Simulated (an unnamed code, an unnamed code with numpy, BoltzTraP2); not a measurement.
## N: Seebeck coefficient, 300 K against p-type doping, fitted and tested on a withheld row

System: N, 4 N in the cell, space group P4_2/mnm. Cell as run: a = 3.715, b = 3.715, c = 4.960 Å, angles 90.0, 90.0, 90.0°, 4 atoms. From the study “Carriers in N”.

Method: DFT LDA, scalar-relativistic, plane waves, PAW (unnamed code). Settings shared by all rows: cutoff 420 eV. Semilocal functionals usually give gaps that are too small, and light masses that are too light along with them.

Boltzmann transport in rigid bands with a constant relaxation time, without phonon drag. Mean of the diagonal.

Results; the value marked ? is withheld:

| p-type doping (cm⁻³) | Seebeck coefficient, 300 K (μV/K) |
| --- | --- |
| 1.000e17 | 952.8 |
| 1.000e18 | 754.4 |
| 3.000e18 | ? |
| 1.000e19 | 556.1 |
| 3.000e19 | 461.8 |
| 1.000e20 | 359.0 |
| 3.000e20 | 267.2 |
| 1.000e21 | 172.1 |

**Question.** What Seebeck coefficient, 300 K should the row at p-type doping = 3.000e18 cm⁻³ hold? Fit a suitable law to the other rows.

**Law.** For a non-degenerate semiconductor the Seebeck coefficient moves by (k/e) ln 10 = 198 μV/K for each decade of carriers, a straight line in log10 n. Only rows with |S| over 200 μV/K (a picked bound, near the onset of degeneracy) and past any maximum of |S| are used. In symbols, S = c0 + c1 log10 n, with Seebeck coefficient, 300 K in μV/K.

**Fit.** Least squares on 6 rows: the means are 18.9923 for log10 n and 558.55 for the value; the sums about the means are Sxx = 8.40871 and Sxy = -1660.37. So c1 = Sxy/Sxx = -197.459 and c0 = 558.55 − c1 × 18.9923 = 4308.76.

| p-type doping (cm⁻³) | log10 n | computed | fit | computed − fit |
| --- | --- | --- | --- | --- |
| 1.000e17 | 17 | 952.8 | 951.96 | 0.84 |
| 1.000e18 | 18 | 754.4 | 754.50 | -0.10 |
| 1.000e19 | 19 | 556.1 | 557.04 | -0.94 |
| 3.000e19 | 19.477 | 461.8 | 462.85 | -1.05 |
| 1.000e20 | 20 | 359.0 | 359.58 | -0.58 |
| 3.000e20 | 20.477 | 267.2 | 265.39 | 1.81 |

The slope is -197 μV/K a decade, 100 % of the non-degenerate 198.

**Prediction.** At p-type doping = 3.000e18 cm⁻³, log10 n = 18.477, so the law predicts 660.31 μV/K. The computed value is 659.8 μV/K, 0.51 below the prediction (0.1 % of it). The row lies between fitted rows, so this is an interpolation. The miss is smaller than the rms residual of the fit, 1.03.

Measured cost of this study's runs, whether or not they are used above (unnamed code, LDA, N, 4 atoms, cutoff 420 eV), all on 2 threads of Arm Neoverse V2, shared host:

| run | k-mesh | dense mesh | runs | wall time |
| --- | --- | --- | --- | --- |
| SCF | 4×4×4 | – | 1 | 0.59 s |
| cell relaxation | 6×6×4 | – | 1 | 7.8 s |
| cell relaxation | 6×6×6 | – | 2 | 7.5 to 9.9 s each |
| SCF, dense-mesh levels and bands, from a saved state | 6×6×6 | 16×16×12 | 1 | 7.4 s |
| SCF and states at listed k-points, from a saved state | 6×6×6 | – | 1 | 3.2 s |

[Hosts, paths, dates, database ids (printed as entryN), source tags and the programs' standing remarks are cut or masked in the printed files.]
